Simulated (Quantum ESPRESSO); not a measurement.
**Bands by layer and vacuum level of monolayer T-TaS2, strain -2 %**

Wanted: the bands by layer, the work function or ionisation potential, and valence spectra of monolayer T-TaS2, strain -2 %. The plain 1×1 cell leaves out the charge-density wave that the real sheet forms. Spin–orbit coupling is left out of the bands unless a step names it.

Calculated with Quantum ESPRESSO 7.5; DFT, PBEsol, plane waves, ultrasoft GBRV pseudopotentials, scalar-relativistic.

This is a report of a sequence of runs, with most program output left out.

**1. The structure**

The cell holds 3 atoms: 2 S and 1 Ta. Its edges and angles: a = 3.283 Å, b = 3.283 Å, c = 17.930 Å, α = 90.0°, β = 90.0°, γ = 120.0°. It derives from TaS2. How the cell was made: sheets cut from a layered crystal; 1 sheet; biaxial strain (%): -2. Regions: L1, 1 atom (1 S); L2, 1 atom (1 Ta); L3, 1 atom (1 S). Vacuum lies along c.

**2. Relaxing the atoms**

The cut or typed positions aren't at rest, and spectra shift with geometry, so the relaxation comes first. A dispersion term is on.

File relax.in:

```
&control
  calculation = 'relax'
  prefix = 'pes'
  outdir = './tmp'
  pseudo_dir = './pp'
  tprnfor = .true.
  nstep = 45
  forc_conv_thr = 0.00117
/
&system
  ibrav = 0
  nat = 3
  ntyp = 2
  ecutwfc = 40.0
  ecutrho = 200.0
  occupations = 'smearing'
  nbnd = 21
  smearing = 'fd'
  degauss = 0.00147
  nspin = 2
  starting_magnetization(2) = -0.046
  vdw_corr = 'dft-d3'
  dftd3_version = 4
/
&electrons
  conv_thr = 1.8e-08
  mixing_beta = 0.3
  electron_maxstep = 120
  mixing_mode = 'local-TF'
/
&ions
/
ATOMIC_SPECIES
S 32.0600 s_pbesol_v1.4.uspp.F.UPF
Ta 180.9479 ta_pbesol_v1.uspp.F.UPF
CELL_PARAMETERS angstrom
 3.283000000 0.000000000 0.000000000
 -1.641500000 2.843161401 0.000000000
 0.000000000 0.000000000 17.930000000
ATOMIC_POSITIONS crystal
S 0.333333333 0.666666667 0.581706637
Ta 0.000000000 0.000000000 0.500000000
S 0.666666667 0.333333333 0.418293363
K_POINTS automatic
6 6 1 0 0 0
```

Launch:

```bash
$ OMP_NUM_THREADS=1 mpirun -n 4 pw.x -nk 4 -in relax.in > relax.out
```

Run time: 1.7 min. Hardware: 4 MPI ranks of Intel Xeon at 2.70GHz, shared host; 6.8 min of CPU time.

The steps of the relaxation:

| step | energy less that of the first step (eV) | largest force (eV/Å) |
| --- | --- | --- |
| 1 | 0.0000 | 1.3035 |
| 2 | -0.0570 | 0.8355 |
| 3 | -0.0938 | 0.4185 |
| 4 | -0.1052 | 0.0455 |
| 5 | -0.1053 | 0.0015 |

The atoms that moved most (Å):

| atom | dx | dy | dz | length |
| --- | --- | --- | --- | --- |
| S3 | 0.000 | 0.000 | -0.083 | 0.083 |
| S1 | 0.000 | 0.000 | 0.083 | 0.083 |

Final coordinates:

```xyz
3
Lattice="3.2830 0.0000 0.0000 -1.6415 2.8432 0.0000 0.0000 0.0000 17.9300" Properties=species:S:1:pos:R:3
S     0.0000    1.8954   10.5130
Ta    0.0000    0.0000    8.9650
S     1.6415    0.9477    7.4170
```

Numbers from this step:

| Property | Result |
| --- | --- |
| free energy | -2585.8380 eV |
| Fermi energy | 0.3792 eV |
| site moments | -2.00e-4, -6.00e-4, -2.00e-4 μB |

The relaxation ends 35 meV an atom lower, with a largest force of 0.0015 eV/Å.

**3. Self-consistent run**

The self-consistent run comes first.

File scf.in:

```
&control
  calculation = 'scf'
  prefix = 'pes'
  outdir = './tmp'
  pseudo_dir = './pp'
  tprnfor = .true.
/
&system
  ibrav = 0
  nat = 3
  ntyp = 2
  ecutwfc = 40.0
  ecutrho = 200.0
  occupations = 'smearing'
  nbnd = 21
  smearing = 'fd'
  degauss = 0.00147
  nspin = 2
  starting_magnetization(2) = -0.046
/
&electrons
  conv_thr = 1.8e-08
  mixing_beta = 0.3
  electron_maxstep = 120
  mixing_mode = 'local-TF'
/
ATOMIC_SPECIES
S 32.0600 s_pbesol_v1.4.uspp.F.UPF
Ta 180.9479 ta_pbesol_v1.uspp.F.UPF
CELL_PARAMETERS angstrom
 3.283000050 0.000000000 0.000000000
 -1.641500030 2.843160120 0.000000000
 0.000000000 0.000000000 17.929999740
ATOMIC_POSITIONS crystal
S 0.333333330 0.666666670 0.586338320
Ta 0.000000000 0.000000000 0.500000000
S 0.666666670 0.333333330 0.413661680
K_POINTS automatic
12 12 1 0 0 0
```

Launch:

```bash
$ OMP_NUM_THREADS=1 mpirun -n 4 pw.x -nk 4 -in scf.in > scf.out
```

Run time: 49 s. Hardware: 4 MPI ranks.

Numbers from this step:

```
free energy  : -2585.1896 eV
Fermi energy : 0.2652 eV
```

**4. Planar potential and vacuum level**

pp.x writes the bare plus Hartree potential and average.x takes its planar mean, whose flat part in the vacuum is the vacuum level.

File pp.in:

```
&inputpp
  prefix = 'pes'
  outdir = './tmp'
  filplot = 'v.dat'
  plot_num = 11
/
```

File average.in:

```
1
v.dat
1.0
400
3
3.779
```

Launch:

```bash
$ OMP_NUM_THREADS=1 pp.x -in pp.in > pp.out
$ OMP_NUM_THREADS=1 average.x < average.in > average.out
```

The job ended after 5 s (1 MPI rank).

This step gave:

| Item | Value |
| --- | --- |
| work function, upper face | 5.050 eV |
| work function, lower face | 5.050 eV |

From the Fermi level. Planar mean, electrostatic potential against z:

z (Å), planar mean, electrostatic potential (eV) and a bar from the least value:
```
        0        5.0 ##############################
        1        5.0 ##############################
        2        5.0 ##############################
        3        5.0 ##############################
        4        5.0 ##############################
        5        5.0 ##############################
        6        4.5 #############################
        7       -6.3 ####
        8       -7.2 ##
        9       -7.6 #
       10       -7.9 
       11       -4.5 ########
       12        4.6 #############################
       13        5.0 ##############################
       14        5.0 ##############################
       15        5.0 ##############################
       16        5.0 ##############################
       17        5.0 ##############################
```

**5. Bands by layer**

The bands are solved at chosen points on the fixed potential, and their plane-wave coefficients give each state's share by layer.

File bands.in:

```
&control
  calculation = 'bands'
  prefix = 'pes'
  outdir = './tmp'
  pseudo_dir = './pp'
  verbosity = 'high'
/
&system
  ibrav = 0
  nat = 3
  ntyp = 2
  ecutwfc = 40.0
  ecutrho = 200.0
  occupations = 'smearing'
  nbnd = 21
  smearing = 'fd'
  degauss = 0.00147
  nspin = 2
  starting_magnetization(2) = -0.046
/
&electrons
  conv_thr = 1.8e-08
  mixing_beta = 0.3
  electron_maxstep = 120
  mixing_mode = 'local-TF'
  diago_full_acc = .true.
/
ATOMIC_SPECIES
S 32.0600 s_pbesol_v1.4.uspp.F.UPF
Ta 180.9479 ta_pbesol_v1.uspp.F.UPF
CELL_PARAMETERS angstrom
 3.283000050 0.000000000 0.000000000
 -1.641500030 2.843160120 0.000000000
 0.000000000 0.000000000 17.929999740
ATOMIC_POSITIONS crystal
S 0.333333330 0.666666670 0.586338320
Ta 0.000000000 0.000000000 0.500000000
S 0.666666670 0.333333330 0.413661680
K_POINTS crystal
48
 0.33333333 0.33333333 0.00000000 1
 0.31666667 0.31666667 0.00000000 1
 0.30000000 0.30000000 0.00000000 1
 0.28333333 0.28333333 0.00000000 1
 0.26666667 0.26666667 0.00000000 1
 0.25000000 0.25000000 0.00000000 1
 ! [... 40 more points ...]
 0.36666667 0.26666667 0.00000000 1
 0.35000000 0.30000000 0.00000000 1
```

Launch:

```bash
$ OMP_NUM_THREADS=1 mpirun -n 4 pw.x -nk 4 -in bands.in > bands.out
```

Wall time 42 s (4 MPI ranks); 2.8 min of CPU time.

A(k,E), total, spin up over k along the path and E. Zero: Fermi level.

Values in eV⁻¹, 12 rows by 16 columns, each cell a mean:
```
1.1 0.5 0.2 0.9 1.5 2.1 2.9 2.6 1.3 1.4 1.5 0.5 0.7 1.0 0.9 1.1
0.1 1.3 1.7 1.1 0.5 0.4 0.1 0.2 0.8 0.5 0.2 1.3 1.7 1.5 0.7 0.1
1.6 0.1 0.1 0.6 0.7 0.1 0.1 0.1 0.2 1.3 1.7 0.6 0.1 0.3 1.2 2.0
1.2 1.8 1.5 1.0 1.2 1.6 0.4 1.2 1.7 0.6 0.1 0.0 0.0 0.0 0.3 0.8
0.0 0.1 0.3 0.9 1.0 1.2 2.9 1.7 0.9 0.5 0.1 0.0 0.0 0.4 0.7 0.1
0.0 0.0 0.0 0.1 0.2 1.2 1.4 1.6 0.7 0.6 0.9 1.0 0.9 0.5 0.0 0.0
0.1 0.1 0.6 1.0 1.7 1.5 0.3 0.8 1.7 1.7 1.4 1.0 1.0 0.5 0.1 0.1
1.3 1.1 1.0 1.8 1.3 0.6 1.1 0.7 1.1 1.0 1.0 1.1 1.0 1.5 1.3 1.3
1.5 2.4 2.0 0.8 0.9 1.4 1.5 1.5 0.8 1.0 1.3 1.7 1.7 1.8 2.3 1.6
2.1 1.2 1.7 2.1 1.1 0.1 0.1 0.1 0.6 1.5 1.3 1.0 1.0 1.0 1.1 2.1
0.7 0.9 0.4 0.1 0.6 0.9 0.9 0.9 0.9 0.3 0.7 0.6 0.1 0.3 0.9 0.7
0.0 0.0 0.0 0.0 0.0 0.0 0.1 0.1 0.0 0.0 0.0 0.3 0.9 0.7 0.1 0.0
```
Columns: k along the path (Å⁻¹) from 0 to 3.02; rows upwards: E (eV) from -7.7 to 4.59.

A(k,E), total, spin dn over k along the path and E. Zero: Fermi level.

Ten even steps from '_' (0.0 eV⁻¹) to '@' (4.3 eV⁻¹), each cell a mean:
```
++..________--..__..==##@@%%++--::----**==....::----..__::++
__..--....__..++****++==::====--::::--________..__..::--..__
____::++**==::________________::::..______..--------..______
__..::____::::__________________________--++--------==--____
::::________..--__________________..--**--__________..==**::
%%++..__________--::__________..==**--__________________..%%
__::****==--------====______==**::______________________::__
________::====------++@@%%@@++..______________________--____
______________........::==::::----..______________..::______
______________________++****::____::--::..______::::________
__________________..++..__..==--..____..--------..__________
____________::------::______..::==++==----------..__________
________::--....==++--::..::--==..::----..______::..________
__..----..__--++--____..--..____::______::--------++==--..__
@@##--..==**--..------==++==----==++------::::......----**@@
..--++@@++__..--__..----..----..__....__::--------==++**--..
__..--....----..::--..________::--..--==::..::==--::..::::__
**++----==****++..________________----------------------==**
====------____..--..__________..----::--..______________--==
__________________::----------::________::::________::--..__
__________________________________________..--------..______
____________________________________________________________
```
Columns: k along the path (Å⁻¹) from 0 to 3.02; rows upwards: E (eV) from -7.7 to 4.59.

A(k,E), top over k along the path and E. Zero: Fermi level.

Ten even steps from '0' (0.01 eV⁻¹) to '9' (2.60 eV⁻¹), each cell a mean:
```
310000210136874222343111320013
012100145544234311200000002200
000122100000000121000010000000
000000000000000000001100001000
000000010000000000121000000121
420000001100000023200000000003
013332222320002310000000000010
000012211134342000000000000100
000000000001211110000000012000
000000000005661001110000110000
000000000141014310001222100000
000000333320001245333344100000
000133114532123412331000210000
013310342001210020003333354310
973136312222221234222211113379
135850020011112001102332345631
013113301100000121332123321220
542235530000000002233333333345
443330012100000022221000000034
000000000122222200001100001310
000000000000000000000122221000
000000000000000000000000000000
```
Columns: k along the path (Å⁻¹) from 0 to 3.02; rows upwards: E (eV) from -7.7 to 4.59.

A(k,E), middle over k along the path and E. Zero: Fermi level.

Ten even steps from '_' (0.0 eV⁻¹) to '@' (4.0 eV⁻¹), each cell a mean:
```
==..________::..____..::----::....::::==--......::::____::==
__..::....__..==++==--::..::--::..::::________......::::..__
____--####==::________________..::..______..==++====::______
__::--____----__________________________++%%**++++++**==____
::::________..--__________________..==%%==__________..++##--
@@++..__________--::____________==**--__________________::@@
__::****==--::::::====______--++::______________________::..
________::====--::--==%%%%%%==________________________::____
______________..........--..::::::..______________..::______
______________________......______::::::________....________
____________________::______....______..::::::::..__________
________________....____________..::........________________
________________::::..______....____________________________
____________..::..______..______..______..........::....____
==--::__..::..__::::----++----::----::......________....::==
__..::==--____..____::::..::::..________..::......::::::..__
________..::..__::::__________::::....::..__..::::......____
::::..::::==++==..________________::::........______......::
..........____..--..__________..::::::::________________....
__________________::----------::________....__________..____
____________________________________________........________
____________________________________________________________
```
Columns: k along the path (Å⁻¹) from 0 to 3.02; rows upwards: E (eV) from -7.7 to 4.59.

Peaks of A(k,E) at the labelled points: for each region the eleven nearest the zero at most, each over 6 % of that point's highest, and the highest may be left out; weight and spread sum the levels within three half widths or 0.3 eV, so near peaks share levels. Peaks of the spectral function, the first 40 of 60 rows:

| point | weight on | E (eV) | A (1/eV) | weight near the peak | rms spread of levels (eV) |
| --- | --- | --- | --- | --- | --- |
| K | total | -5.42 | 17.65 | 6 | 0.07 |
| K | total | -3.66 | 18.32 | 6 | 0.059 |
| K | total | 1.66 | 22.98 | 6 | 0.015 |
| K | total | 4.6 | 15.93 | 4 | 0 |
| K | top | -5.56 | 3.601 | 1.721 | 0.071 |
| K | top | -5.42 | 4.875 | 1.721 | 0.071 |
| K | top | -3.66 | 5.283 | 1.878 | 0.062 |
| K | top | -3.56 | 4.553 | 1.878 | 0.062 |
| K | top | 1.66 | 3.156 | 0.805 | 0.011 |
| K | top | 4.6 | 2.987 | 0.75 | 0 |
| K | middle | -5.42 | 3.165 | 0.963 | 0.061 |
| K | middle | -3.66 | 4.688 | 1.256 | 0.034 |
| K | middle | 1.66 | 12.31 | 3.234 | 0.015 |
| K | middle | 4.6 | 6.591 | 1.655 | 0 |
| Γ | total | -6.48 | 7.944 | 2 | 0 |
| Γ | total | -3.72 | 16 | 4 | 0 |
| Γ | total | -2.78 | 8.119 | 2 | 0 |
| Γ | total | -0.5 | 16 | 4 | 0 |
| Γ | total | 0.22 | 23.85 | 6 | 0.007 |
| Γ | total | 4.16 | 17.35 | 6 | 0.089 |
| Γ | total | 4.34 | 11.03 | 6 | 0.089 |
| Γ | top | -6.48 | 1.847 | 0.465 | 0 |
| Γ | top | -3.72 | 2.534 | 0.631 | 0 |
| Γ | top | -2.78 | 2.366 | 0.587 | 0 |
| Γ | top | -0.5 | 5.773 | 1.462 | 0 |
| Γ | top | 0.22 | 2.852 | 0.703 | 0.007 |
| Γ | top | 4.16 | 4.948 | 1.629 | 0.086 |
| Γ | top | 4.34 | 2.784 | 1.629 | 0.086 |
| Γ | middle | -6.48 | 3.462 | 0.872 | 0 |
| Γ | middle | -3.72 | 6.942 | 1.741 | 0 |
| Γ | middle | -2.78 | 1.233 | 0.294 | 0 |
| Γ | middle | -0.5 | 0.892 | 0.187 | 0 |
| Γ | middle | 0.22 | 11.99 | 3.045 | 0.006 |
| Γ | middle | 4.16 | 5.526 | 1.43 | 0.036 |
| M | total | -7 | 7.973 | 2 | 0 |
| M | total | -5 | 8.187 | 2 | 0 |
| M | total | -4.5 | 8.306 | 2 | 0 |
| M | total | -3.84 | 8.176 | 2 | 0 |
| M | total | -2.84 | 8.113 | 2 | 0 |
| M | total | -1.8 | 8.144 | 2 | 0 |

States with weight above 0.08 nearest the zero at K of the zone, within the window kept, -7.0 to 4.6 eV (levels that the program groups as degenerate share a row):

| E (eV) | weight, total | weight, top | weight, middle | spin |
| --- | --- | --- | --- | --- |
| -3.67 | 2.00 | 0.54 | 0.58 | down |
| -3.67 | 2.00 | 0.54 | 0.58 | up |
| -3.54 | 1.00 | 0.40 | 0.05 | down |
| -3.54 | 1.00 | 0.40 | 0.05 | up |
| 1.66 | 2.00 | 0.35 | 1.00 | up |
| 1.66 | 2.00 | 0.35 | 1.00 | down |
| 1.69 | 1.00 | 0.06 | 0.62 | down |
| 1.69 | 1.00 | 0.06 | 0.62 | up |
| 4.60 | 2.00 | 0.38 | 0.83 | down |
| 4.60 | 2.00 | 0.38 | 0.83 | up |

States with weight above 0.08 nearest the zero at Γ of the zone, within the window kept, -7.0 to 4.6 eV (levels that the program groups as degenerate share a row):

| E (eV) | weight, total | weight, top | weight, middle | spin |
| --- | --- | --- | --- | --- |
| -3.72 | 2.00 | 0.32 | 0.87 | up |
| -3.72 | 2.00 | 0.32 | 0.87 | down |
| -2.78 | 1.00 | 0.29 | 0.15 | down |
| -2.78 | 1.00 | 0.29 | 0.15 | up |
| -0.51 | 2.00 | 0.73 | 0.09 | down |
| -0.51 | 2.00 | 0.73 | 0.09 | up |
| 0.21 | 2.00 | 0.14 | 1.23 | up |
| 0.21 | 2.00 | 0.14 | 1.23 | down |
| 0.23 | 1.00 | 0.22 | 0.29 | down |
| 0.23 | 1.00 | 0.22 | 0.29 | up |

States with weight above 0.08 nearest the zero at M of the zone, within the window kept, -7.0 to 4.6 eV (levels that the program groups as degenerate share a row):

| E (eV) | weight, total | weight, top | weight, middle | spin |
| --- | --- | --- | --- | --- |
| -2.84 | 1.00 | 0.30 | 0.20 | up |
| -2.84 | 1.00 | 0.30 | 0.20 | down |
| -1.79 | 1.00 | 0.36 | 0.07 | down |
| -1.79 | 1.00 | 0.36 | 0.07 | up |
| -1.27 | 1.00 | 0.20 | 0.33 | up |
| -1.27 | 1.00 | 0.20 | 0.33 | down |
| 2.86 | 1.00 | 0.01 | 0.85 | down |
| 2.86 | 1.00 | 0.01 | 0.85 | up |
| 3.46 | 1.00 | 0.07 | 0.61 | up |
| 3.46 | 1.00 | 0.07 | 0.61 | down |

**6. What came out**

* work function: 5.05 eV

**Reading.** The Fermi level of monolayer T-TaS2, strain -2 % lies 5.05 eV below the vacuum. This material forms a charge-density wave below an ordering temperature, which the 1×1 cell can't hold. The k-mesh is coarse for a metal, so the DOS at the Fermi level and fine peaks carry mesh artefacts. The strain counts from the parent's lattice, not from this functional's own. Small or evenly spaced maxima in the DOS and spectra can be ripples of the k-mesh. Spin–orbit coupling is left out, which matters for the heavy atoms here.

[Logs are printed without paths, hosts, clocks, repeated set-up lines and the standing remarks that a program may print on its own settings, such as how far it seeks lower states.]

[Hosts, paths, dates, database ids (printed as entryN), source tags and the programs' standing remarks are cut or masked in the printed files.]

[Maps of the electrostatic potential energy from the unnamed code leave out the sawtooth potential of an applied field or a dipole correction, so their vacuum need not be flat; work functions include it.]
